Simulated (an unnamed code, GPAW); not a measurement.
# Accuracy in the optics of ZnH2O2 (model structure)

Settings are changed, step by step, from a base run on ZnH2O2 (model structure). The structure is a model built here, which may or may not match a known phase. The cell is first relaxed with the unnamed code.

Calculated with GPAW 26.7.0; DFT, LDA, plane-wave PAW (GPAW data sets), scalar-relativistic, RPA, optical limit.

### 1. Set-up

The cell holds 5 atoms: 1 Zn, 2 O and 2 H. Cell: a = 2.987 Å, b = 2.987 Å, c = 31.348 Å, α = 90.0°, β = 90.0°, γ = 60.0°. All Mg replaced by Zn in a single layer of MgH2O2. Vacuum lies along c. The height across the vacuum is the one that the program set for its solve, not the one typed.

### 2. Relaxation

The structure was built or cut out here, so it is relaxed before any spectrum is computed.

This step: DFT, LDA, plane-wave PAW, default files, scalar-relativistic, relaxation (unnamed code).

File input.yaml:

```yaml
crystal:
  lattice:
    - [2.98731104, 0.0, 0.0]
    - [1.49365552, 2.58708725, 0.0]
    - [0.0, 0.0, 19.9770838]
  atoms:
    - { symbol: Zn, position: [0.3333, 0.3333, 0.5] }
    - { symbol: O, position: [0.0, 0.0, 0.54964773] }
    - { symbol: O, position: [0.6666, 0.6666, 0.45035227] }
    - { symbol: H, position: [0.9717, 0.9717, 0.59446009] }
    - { symbol: H, position: [0.6949, 0.6949, 0.40553991] }
  periodic: [true, true, false]
kpoints:
  mp_grid: { grid: [9, 9, 1] }
scf:
  occupations: { method: fermi_dirac, width: 0.05 }
hamiltonian:
  xc: lda
output:
  forces: true
  stress: true
relax:
  f_tol: 0.02
  max_steps: 50
  cell: {}
```

On the command line:

```bash
dft run input.yaml --threads 1 --pin off --max-ram 4096MiB --backend cpu --events-out ev --progress --plain --runs-dir out
```

Numbers of over 12 decimals in the logs are rounded to 6 here.

Output:

```text
[...]
cell:  # Å, volume = 265.5184 Å³
    - [3.127361, 2.5353228910955322e-5, 0]
    - [1.563703, 2.708362, 0]
    - [0, 0, 31.348149]
  atoms:
    - { symbol: Zn, position: [0.333300, 0.333300, 0.318633] }
    - { symbol: O, position: [-3.57207153935228e-5, -3.5720715393523124e-5, 0.350894] }
    - { symbol: O, position: [0.666636, 0.666636, 0.286371] }
    - { symbol: H, position: [0.999955, 0.999955, 0.381784] }
    - { symbol: H, position: [0.666645, 0.666645, 0.255481] }
[key lines of the parts left out:]
SCF converged after 7 iterations
Free energy (F): -4388.509767 eV
Fermi energy:    -2.686839 eV
P = ½ c Tr σ = 0.0265 N/m
```

Wall time 58 s (1 thread of Arm Neoverse V1, shared host); peak memory 0.46 GiB.

With the open boundary the program solves in a cell lengthened to 31.3 Å along the normal; volumes below are of that cell.

Step by step:

```tsv
step	energy less that of the first step (eV)	largest force component (eV/Å)	volume (Å³)
1	0.0000	3.6818	242.27
2	-0.3328	0.7070	250.01
3	-0.3836	0.0645	258.64
4	-0.3847	0.0670	261.70
5	-0.3893	0.0159	262.02
6	-0.3897	0.0009	262.03
7*	-0.4282	0.0036	262.03
8	-0.4269	0.0042	264.96
9	-0.4263	0.0006	265.52
10*	-0.4307	0.0005	265.52
```

Relaxation steps marked * repeat the geometry before them on a plane-wave basis chosen anew for their cell, so energy and pressure can jump there.

The run keeps the 4 symmetry operations that it works with, so distortions that break them were not tested.

```tsv
cell as run	before	after	change
a (Å)	2.987	3.127	+4.7 %
b (Å)	2.987	3.127	+4.7 %
```

The atoms that moved most (Å, along periodic axes as changes of fractional coordinates times the final cell, across vacuum about the mean position):

```tsv
atom	dx	dy	dz	length
H4	0.133	0.077	0.093	0.179
H5	-0.133	-0.077	-0.093	0.179
O2	0.000	0.000	0.020	0.020
O3	0.000	0.000	-0.020	0.020
```

The relaxed structure:

```cif
data_structure
_symmetry_space_group_name_H-M 'P 1'
_symmetry_Int_Tables_number 1
_cell_length_a 3.1274
_cell_length_b 3.1274
_cell_length_c 31.3481
_cell_angle_alpha 90.000
_cell_angle_beta 90.000
_cell_angle_gamma 59.999
_cell_volume 265.52
loop_
_atom_site_label
_atom_site_type_symbol
_atom_site_fract_x
_atom_site_fract_y
_atom_site_fract_z
_atom_site_occupancy
Zn1 Zn 0.33330 0.33330 0.31863 1
O2 O 0.99996 0.99996 0.35089 1
O3 O 0.66664 0.66664 0.28637 1
H4 H 0.99996 0.99996 0.38178 1
H5 H 0.66664 0.66664 0.25548 1
```

The relaxation ends with a largest force component of 4.7e-4 eV/Å.

### 3. Ground state

First the ground state: is it a metal or has it a gap?

This step: DFT, LDA, plane-wave PAW (GPAW data sets), scalar-relativistic, ground state (GPAW 26.7.0).

The cell differs from the one that the last finished run ended in (c 31.348 → 19.977 Å).

File gs.py:

```python
from ase import Atoms
from ase.dft.bandgap import bandgap
from gpaw import GPAW, PW, FermiDirac

atoms = Atoms(['Zn', 'O', 'O', 'H', 'H'],
              cell=[[3.12736121, 0.00002535, 0.00000000],
                    [1.56370256, 2.70836158, 0.00000000],
                    [0.00000000, 0.00000000, 19.97708380]],
              scaled_positions=[[0.33330000, 0.33330000, 0.50000000],
                                [0.99996428, 0.99996428, 0.55062451],
                                [0.66663572, 0.66663572, 0.44937549],
                                [0.99995547, 0.99995547, 0.59909759],
                                [0.66664453, 0.66664453, 0.40090241]],
              pbc=[True, True, False])
atoms.calc = GPAW(mode=PW(400), xc='LDA', kpts={'size': (8, 8, 1), 'gamma': True},
                  occupations=FermiDirac(0.05), maxiter=150, txt='gs.txt')
print('energy (eV)', atoms.get_potential_energy())
print('Fermi level (eV)', atoms.calc.get_fermi_level())
print('valence electrons', atoms.calc.get_number_of_electrons())
print('gap (eV)', bandgap(atoms.calc, output=None)[0])
print('direct gap (eV)', bandgap(atoms.calc, direct=True, output=None)[0])
atoms.calc.write('gs.gpw')
```

On the command line:

```bash
OMP_NUM_THREADS=1 python gs.py
```

Output:

```text
__  _  _
 | _ |_)|_||  |
 |__||  | ||/\| - 26.7.0

Versions:
  Python: 3.12.14
  ASE:    3.29.0
  Numpy:  2.5.5
  Scipy:  1.18.1
  Libxc:  7.0.0

Input parameters:
  mode=PW(ecut=400.0),
  kpts=MonkhorstPack(size=(8, 8, 1), gamma=True),
  maxiter=150,
  occupations=Occupations(name='fermi-dirac', width=0.05, fixmagmom=False),
  xc=XC(name='LDA')

Diagonalizing LCAO Hamiltonian
Converting LCAO to pw mode

[...]
|          6 |        -6.208 |     2.000 |
[...]
|         17 |         2.471 |     0.000 |
|         18 |         3.967 |     0.000 |

Gap: 1.988 eV
Transition (v -> c):
  (s=0, k=0, n=12, [0.00, 0.00, 0.00]) -> (s=0, k=0, n=13, [0.00, 0.00, 0.00])
No difference between direct/indirect transitions
vacuum-level: 1.459  # V

--- standard output ---
energy (eV) -22.494511
Fermi level (eV) -1.265671
valence electrons 26.0
gap (eV) 1.987925
direct gap (eV) 1.987925
[key lines of the parts left out:]
Converged in 10 steps
Free energy:     -22.494511
dipole moment: (14.394452, 8.310641, 0.000004)  # |e|*Ang
```

This step gave:

```
energy                 : -22.49 eV
Fermi energy           : -1.266 eV
gap on the k-mesh      : 1.988 eV
direct gap on the mesh : 1.988 eV
electrons              : 26
```

There is a gap, 1.99 eV on this mesh (points off the mesh can give less), so no carriers' term is needed.

### 4. Bands for the response

The response needs many more empty bands than the density does.

This step: DFT, LDA, plane-wave PAW (GPAW data sets), scalar-relativistic, bands at fixed density (GPAW 26.7.0).

File nscf.py:

```python
from ase.dft.bandgap import bandgap
from gpaw import GPAW, FermiDirac

calc = GPAW('gs.gpw').fixed_density(kpts={'size': (16, 16, 1), 'gamma': True}, nbands=59, convergence={'bands': 53},
                                    occupations=FermiDirac(0.001), txt='nscf.txt')
print('gap (eV)', bandgap(calc, output=None)[0])
print('direct gap (eV)', bandgap(calc, direct=True, output=None)[0])
print('top band over the Fermi level (eV)', min(calc.get_eigenvalues(kpt=k)[52] for k in range(len(calc.get_ibz_k_points()))) - calc.get_fermi_level())
calc.write('full.gpw', mode='all')
```

On the command line:

```bash
OMP_NUM_THREADS=1 python nscf.py
```

Output:

```text
Diagonalizing LCAO Hamiltonian
Converting LCAO to pw mode
convergence criteria:
- Maximum integral of absolute [eigenst]ate change: 4e-08 eV^2 / valence electron
maximum number of iterations: 150

SCF iterations
|iter     |      energy | eigst |  dens |
|iter:   1||             | +3.60 |       |
|iter:   2||             | +2.46 |       |
|iter:   3||             | +1.78 |       |
[...]
|iter:  15||             | -6.65 |       |
|iter:  16||             | -7.30 |       |
|iter:  17||             | -7.68c|       |
SCF steps: 17
  __  _  _
 | _ |_)|_||  |
 |__||  | ||/\| - 26.7.0

Versions:
  Python: 3.12.14
  ASE:    3.29.0
  Numpy:  2.5.5
  Scipy:  1.18.1
  Libxc:  7.0.0

Input parameters:
  mode=PW(ecut=400.0),
  convergence={'bands': 53},
  gpts=array([15, 15, 96]),
  kpts=MonkhorstPack(size=(16, 16, 1), gamma=True),
  maxiter=150,
  nbands=59,
  occupations=Occupations(name='fermi-dirac', width=0.001, fixmagmom=False),
  parallel={},
  xc=XC(name='LDA')

--- standard output ---
gap (eV) 1.987925
direct gap (eV) 1.987925
top band over the Fermi level (eV) 21.452495
```

### 5. Dielectric function, RPA

Local fields let the induced charge screen the field inside the cell, which as a rule lowers ε, most along directions where the density is uneven.

This step: DFT, LDA, plane-wave PAW (GPAW data sets), scalar-relativistic, RPA, optical limit (GPAW 26.7.0).

File df.py:

```python
from gpaw.response.df import DielectricFunction

df = DielectricFunction('full.gpw', frequencies={'type': 'nonlinear', 'domega0': 0.03, 'omega2': 8},
                        ecut=50,
                        eta=0.05,
                        nbands=53,
                        truncation='2D',
                        txt='df.txt')
for direction in ['x', 'y', 'z']:
    df.get_polarizability(xc='RPA', direction=direction, filename=f'df_{direction}.csv')
```

On the command line:

```bash
OMP_NUM_THREADS=1 python df.py
```

Output:

```text
Using integrator: PointIntegrator
NonLinearFrequencyDescriptor(from 0.000 to 43.870 eV, 448 points)
Nonperiodic BCs:  [False False  True]
Using integrator: PointIntegrator
NonLinearFrequencyDescriptor(from 0.000 to 43.870 eV, 448 points)
Nonperiodic BCs:  [False False  True]

Calculating chi0 body with:
    Ground state adapter containing:
    Number of spins: 1
    Number of kpoints: 256
    Number of irreducible kpoints: 73
    Number of completely occupied states: 13
    Number of partially occupied states: 13

    Linear response parametrization:
    q_c: [0.0, 0.0, 0.0]
[...]
Calculating chi0 optical extensions with:
    Ground state adapter containing:
    Number of spins: 1
    Number of kpoints: 256
    Number of irreducible kpoints: 73
    Number of completely occupied states: 13
    Number of partially occupied states: 13

    Linear response parametrization:
    Number of frequency points: 448
    Planewave cutoff: 50.0
    Number of bands: 53
    Number of planewaves: 125
    Broadening (eta): 0.05
Integrating chi0 head and wings.

Symmetries of q_c:
    Direct symmetries (Uq -> q): 2
    Indirect symmetries (TUq -> q): 2
In total 4 allowed symmetries.

73 groups of equivalent kpoints. 71.484375% reduction.

Integral kind: spectral function wings
```

Read-outs, printed or worked out from the files:

- static polarisability along x: 0.9449 Å

The absorbance of the free sheet, E ∥ x or y has structure finer than the step of the table below, so its rows give means over 0.5 eV, whole bins alone (the curve runs from 0 to 15.0 eV). Peaks (eV: height): 8.09: 4.66, 8.58: 6.17, 9.22: 7.34, 9.82: 7.74, 10.81: 6.63, 11.25: 6.79, 11.87: 6.94.

Sum at mesh points, not converged in k; values under the direct gap are tails of Lorentzian lines. Table of absorbance of the free sheet, E ∥ x or y by photon energy; means over each step:

```tsv
photon energy (eV)	absorbance of the free sheet, E ∥ x or y (%)
0.5	5.5e-4
1.0	0.00236
1.5	0.00721
2.0	0.0625
2.5	0.295
3.0	0.878
3.5	1.94
4.0	1.39
4.5	1.36
5.0	1.55
5.5	1.31
6.0	1.57
6.5	3.12
7.0	2.64
7.5	2.70
8.0	4.22
8.5	4.65
9.0	4.91
9.5	4.99
10.0	6.54
10.5	5.54
11.0	6.05
11.5	6.12
12.0	6.43
12.5	5.90
13.0	5.25
13.5	5.75
14.0	6.93
14.5	7.45
```

### 6. Scissors of 1.5 eV

The gap is opened by hand; the transitions move up and the static response falls.

df.py, as its differences from that of step 5:

```diff
@@ -7,4 +7,5 @@
                         truncation='2D',
+                        eshift=1.5,
                         txt='df.txt')
-for direction in ['x', 'y', 'z']:
+for direction in ['x']:
     df.get_polarizability(xc='RPA', direction=direction, filename=f'df_{direction}.csv')
```

On the command line:

```bash
OMP_NUM_THREADS=1 python df.py
```

Output:

```text
Using integrator: PointIntegrator
NonLinearFrequencyDescriptor(from 0.000 to 43.870 eV, 448 points)
Nonperiodic BCs:  [False False  True]
Using integrator: PointIntegrator
NonLinearFrequencyDescriptor(from 0.000 to 43.870 eV, 448 points)
Nonperiodic BCs:  [False False  True]

Calculating chi0 body with:
    Ground state adapter containing:
    Number of spins: 1
    Number of kpoints: 256
    Number of irreducible kpoints: 73
    Number of completely occupied states: 13
    Number of partially occupied states: 13

    Linear response parametrization:
    q_c: [0.0, 0.0, 0.0]
[...]
Calculating chi0 optical extensions with:
    Ground state adapter containing:
    Number of spins: 1
    Number of kpoints: 256
    Number of irreducible kpoints: 73
    Number of completely occupied states: 13
    Number of partially occupied states: 13

    Linear response parametrization:
    Number of frequency points: 448
    Planewave cutoff: 50.0
    Number of bands: 53
    Number of planewaves: 125
    Broadening (eta): 0.05
Integrating chi0 head and wings.

Symmetries of q_c:
    Direct symmetries (Uq -> q): 2
    Indirect symmetries (TUq -> q): 2
In total 4 allowed symmetries.

73 groups of equivalent kpoints. 71.484375% reduction.

Integral kind: spectral function wings
```

This step gave:

- static polarisability along x: 0.7817 Å

The absorbance of the free sheet has structure finer than the step of the table below, so its rows give means over 0.5 eV, whole bins alone (the curve runs from 0 to 15.0 eV). Peaks (eV: height): base run 8.09: 4.66, 8.58: 6.17, 9.22: 7.34, 9.82: 7.74, 10.81: 6.63, 11.25: 6.79, 11.87: 6.94; scissors of 1.5 eV 9.55: 5.54, 10.10: 6.80, 10.66: 8.58, 11.33: 8.79, 12.34: 7.60, 12.75: 7.63, 13.34: 7.53.

The runs together. Table of absorbance of the free sheet by photon energy; means over each step:

```tsv
photon energy (eV)	base run (%)	scissors of 1.5 eV (%)
0.5	5.5e-4	2.1e-4
1.0	0.00236	8.2e-4
1.5	0.00721	0.00200
2.0	0.0625	0.00405
2.5	0.295	0.00780
3.0	0.878	0.0162
3.5	1.94	0.108
4.0	1.39	0.467
4.5	1.36	1.31
5.0	1.55	2.75
5.5	1.31	1.90
6.0	1.57	1.82
6.5	3.12	2.00
7.0	2.64	1.65
7.5	2.70	1.96
8.0	4.22	3.81
8.5	4.65	3.19
9.0	4.91	3.23
9.5	4.99	4.97
10.0	6.54	5.41
10.5	5.54	5.69
11.0	6.05	5.74
11.5	6.12	7.43
12.0	6.43	6.30
12.5	5.90	6.82
13.0	5.25	6.88
13.5	5.75	7.17
14.0	6.93	6.57
14.5	7.45	5.82
```

The static polarisability goes from 0.945 to 0.782 Å.

### 7. Broadening, 0.5 eV

Only the lines' width or shape changes, not the transitions.

df.py, as its differences from that of step 6:

```diff
@@ -4,6 +4,5 @@
                         ecut=50,
-                        eta=0.05,
+                        eta=0.5,
                         nbands=53,
                         truncation='2D',
-                        eshift=1.5,
                         txt='df.txt')
```

On the command line:

```bash
OMP_NUM_THREADS=1 python df.py
```

Output:

```text
Using integrator: PointIntegrator
NonLinearFrequencyDescriptor(from 0.000 to 43.870 eV, 448 points)
Nonperiodic BCs:  [False False  True]
Using integrator: PointIntegrator
NonLinearFrequencyDescriptor(from 0.000 to 43.870 eV, 448 points)
Nonperiodic BCs:  [False False  True]

Calculating chi0 body with:
    Ground state adapter containing:
    Number of spins: 1
    Number of kpoints: 256
    Number of irreducible kpoints: 73
    Number of completely occupied states: 13
    Number of partially occupied states: 13

    Linear response parametrization:
    q_c: [0.0, 0.0, 0.0]
[...]
Calculating chi0 optical extensions with:
    Ground state adapter containing:
    Number of spins: 1
    Number of kpoints: 256
    Number of irreducible kpoints: 73
    Number of completely occupied states: 13
    Number of partially occupied states: 13

    Linear response parametrization:
    Number of frequency points: 448
    Planewave cutoff: 50.0
    Number of bands: 53
    Number of planewaves: 125
    Broadening (eta): 0.5
Integrating chi0 head and wings.

Symmetries of q_c:
    Direct symmetries (Uq -> q): 2
    Indirect symmetries (TUq -> q): 2
In total 4 allowed symmetries.

73 groups of equivalent kpoints. 71.484375% reduction.

Integral kind: spectral function wings
```

This step gave:

- static polarisability along x: 0.9377 Å

The absorbance of the free sheet has structure finer than the step of the table below, so its rows give means over 0.5 eV, whole bins alone (the curve runs from 0 to 15.0 eV). Peaks (eV: height): base run 8.09: 4.66, 8.58: 6.17, 9.22: 7.34, 9.82: 7.74, 10.81: 6.63, 11.25: 6.79, 11.87: 6.94.

The runs together. Absorbance of the free sheet against photon energy; means over each step:

```tsv
photon energy (eV)	base run (%)	broadening, 0.5 eV (%)
0.5	5.5e-4	0.00522
1.0	0.00236	0.0222
1.5	0.00721	0.0626
2.0	0.0625	0.163
2.5	0.295	0.394
3.0	0.878	0.793
3.5	1.94	1.21
4.0	1.39	1.34
4.5	1.36	1.37
5.0	1.55	1.43
5.5	1.31	1.57
6.0	1.57	1.94
6.5	3.12	2.42
7.0	2.64	2.65
7.5	2.70	3.05
8.0	4.22	3.67
8.5	4.65	4.16
9.0	4.91	4.62
9.5	4.99	5.07
10.0	6.54	5.41
10.5	5.54	5.50
11.0	6.05	5.68
11.5	6.12	5.83
12.0	6.43	5.89
12.5	5.90	5.77
13.0	5.25	5.68
13.5	5.75	5.98
14.0	6.93	6.56
14.5	7.45	7.20
```

The static polarisability goes from 0.945 to 0.938 Å.

### 8. Another setting tried

In this try the input is made faulty on purpose, to show what that does.

File df.py:

```python
from gpaw.response.df import DielectricFunction

df = DielectricFunction('full.gpw', frequencies={'type': 'nonlinear', 'domega0': 0.03, 'omega2': 8},
                        ecut=50,
                        eta=0.05,
                        nbands=53,
                        txt='df.txt')
for direction in ['z']:
    df.get_dielectric_function(xc='RPA', direction=direction, filename=f'df_{direction}.csv')
```

On the command line:

```bash
OMP_NUM_THREADS=1 python df.py
```

Output:

```text
Using integrator: PointIntegrator
NonLinearFrequencyDescriptor(from 0.000 to 43.870 eV, 448 points)
Nonperiodic BCs:  [False False  True]
Using integrator: PointIntegrator
NonLinearFrequencyDescriptor(from 0.000 to 43.870 eV, 448 points)
Nonperiodic BCs:  [False False  True]

Calculating chi0 body with:
    Ground state adapter containing:
    Number of spins: 1
    Number of kpoints: 256
    Number of irreducible kpoints: 73
    Number of completely occupied states: 13
    Number of partially occupied states: 13

    Linear response parametrization:
    q_c: [0.0, 0.0, 0.0]
    Number of frequency points: 448
    Planewave cutoff: 50.0
    Number of bands: 53
    Number of planewaves: 125
    Broadening (eta): 0.05

Integrating chi0 body.

Symmetries of q_c:
    Direct symmetries (Uq -> q): 2
    Indirect symmetries (TUq -> q): 2
In total 4 allowed symmetries.

73 groups of equivalent kpoints. 71.484375% reduction.

Integral kind: spectral function

Calculating chi0 optical extensions with:
    Ground state adapter containing:
    Number of spins: 1
    Number of kpoints: 256
    Number of irreducible kpoints: 73
    Number of completely occupied states: 13
    Number of partially occupied states: 13

    Linear response parametrization:
    Number of frequency points: 448
    Planewave cutoff: 50.0
    Number of bands: 53
    Number of planewaves: 125
    Broadening (eta): 0.05
Integrating chi0 head and wings.

Symmetries of q_c:
    Direct symmetries (Uq -> q): 2
    Indirect symmetries (TUq -> q): 2
In total 4 allowed symmetries.

73 groups of equivalent kpoints. 71.484375% reduction.

Integral kind: spectral function wings
```

The run finished. A setting was moved off its sound value on purpose, so it serves as a test and not as the result.

The fault put into the input: no Coulomb truncation for a sheet.

The base run's input doesn't have this fault.

(Continued in part 2 of 2.)

[Machine, clock and banner lines and Python warnings are left out of the logs.]

[Logs are printed without paths, hosts, clocks, repeated set-up lines and the standing remarks that a program may print on its own settings, such as how far it seeks lower states.]

[Hosts, paths, dates, database ids (printed as entryN), source tags and the programs' standing remarks are cut or masked in the printed files.]
